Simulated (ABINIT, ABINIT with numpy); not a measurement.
**SiC (scaled on purpose to 0.96 of the tabulated volume): electron–phonon self-energy of the band edges in ABINIT**

Wanted: Fan–Migdal and Debye–Waller terms at the band edges of SiC (scaled on purpose to 0.96 of the tabulated volume), and their convergence with the wavevector mesh.

Method: DFT PBE, scalar-relativistic, plane waves, PseudoDojo norm-conserving pseudopotentials, in ABINIT 10.8.3.

**1. The starting structure**

It takes space group F-43m (No. 216, cubic). The conventional cell has a = 4.299 Å, b = 4.299 Å, c = 4.299 Å, α = 90.00°, β = 90.00°, γ = 90.00°. Si has 4 C at 1.86 Å nearest. Nearest to C lie 4 Si at 1.86 Å. Farther neighbours are not listed.

**2. Ground state**

The ground state, with its potential written out for the Sternheimer part of the self-energy.

File gs.abi:

```
# ground state
tolvrs 1.0d-16
prtden 1
prtwf 1

# basis, mesh and filling
ecut 41.0
ngkpt 8 8 8
nshiftk 1
shiftk 0.0 0.0 0.0
istwfk *1
occopt 1
nband 4
nstep 100
diemac 9.0
prtebands 0
prtgsr 0

# cell and atoms
acell 3*1.0 Angstrom
rprim 
    -2.149550444 0.0 2.149550444
    0.0 2.149550444 2.149550444
    -2.149550444 2.149550444 0.0
ntypat 2
znucl 14 6
natom 2
typat 1 2
xred 
    0.0 0.0 0.0
    0.25 0.25 0.25
pp_dirpath "./pseudo"
pseudos "Si.upf, C.upf"

prtpot 1
```

The run is started by

```sh
$ OMP_NUM_THREADS=1 mpirun -n 5 abinit gs.abi > gs.log
```

Then come: phonons and first-order potentials; bands for the sum, k-mesh 4×4×4; self-energy, k-mesh 4×4×4, fine mesh 4×4×4; the electron–phonon self-energy, k-mesh 8×8×8, fine mesh 8×8×8; the electron–phonon self-energy, k-mesh 16×16×16, fine mesh 16×16×16; bands for the sum, k-mesh 24×24×24; the electron–phonon self-energy, k-mesh 24×24×24, fine mesh 24×24×24; self-energy on 24×24×24, no Fröhlich term, k-mesh 24×24×24, fine mesh 24×24×24; convergence with the mesh.

Before running: what should come out for the zero-point shift of the gap, 24×24×24 wavevectors?

Zero-point motion shifts the gap of SiC (scaled on purpose to 0.96 of the tabulated volume) by -174 meV on the densest mesh, 13 % of the Kohn–Sham gap, and heating to 300 K adds -28 meV. The cell is of space group F-43m, at a pressure of 13 GPa at this level. On the densest mesh the valence top moves by +114 meV and the conduction bottom by -60 meV at 0 K.

* Kohn–Sham gap: 1.32 eV
* zero-point shift of the gap, 4×4×4 wavevectors: -281 meV on the mass shell, -209 meV linearised
* zero-point shift of the gap, 8×8×8 wavevectors: -199 meV on the mass shell, -176 meV linearised
* zero-point shift of the gap, 16×16×16 wavevectors: -177 meV on the mass shell, -153 meV linearised
* zero-point shift of the gap, 24×24×24 wavevectors: -174 meV on the mass shell, -147 meV linearised
* shift at 300 K, densest mesh: -202 meV

The last refinement of the mesh changed the shift by +3 meV, which is small against the shift. The Fröhlich pole makes the plain sum converge as a + b/N at large N. The last two meshes, N = 16 and 24, extrapolate to a = -172 meV, against -174 meV with the analytic term on the densest mesh; coarser meshes do not yet follow the law. Without the analytic Fröhlich term at the zone centre the densest mesh gives -150 meV against -174 meV with it. The difference is the size of the analytic term on this mesh. Thermal expansion and anharmonic terms are left out, and cutoffs and meshes are modest. On the mass shell means the self-energy taken at the Kohn–Sham level; linearised means that value times the weight Z.

Wall times in the study that this comes from, which may hold more runs than are used here (ABINIT, PBE, SiC, 2 atoms, cutoff 41 Ha), all on 5 MPI ranks of Intel Xeon at 2.80GHz (Skylake/Cascade Lake), shared host:

| run | k-mesh | q-mesh | dense mesh | runs | wall time |
| --- | --- | --- | --- | --- | --- |
| single point | 8×8×8 | – | – | 1 | 8.5 s |
| phonons and first-order potentials by linear response | 8×8×8 | 4×4×4 | – | 1 | 29 min |
| bands on a mesh | – | – | – | 2 | 12 s to 1.9 min each |
| electron-phonon self-energy | 4×4×4 | 4×4×4 | 4×4×4 | 1 | 8.5 s |
| electron-phonon self-energy | 8×8×8 | 4×4×4 | 8×8×8 | 1 | 15 s |
| electron-phonon self-energy | 16×16×16 | 4×4×4 | 16×16×16 | 1 | 30 s |
| electron-phonon self-energy | 24×24×24 | 4×4×4 | 24×24×24 | 2 | 66 to 82 s each |

Each time is that of one step. Some steps read the files of earlier runs, which need not all be listed here.

[Launcher and loader lines and one remark on files are left out of these logs.]

[Logs are printed without paths, hosts, clocks, repeated set-up lines and the standing remarks that a program may print on its own settings, such as how far it seeks lower states.]

[Hosts, paths, dates, database ids (printed as entryN), source tags and the programs' standing remarks are cut or masked in the printed files.]
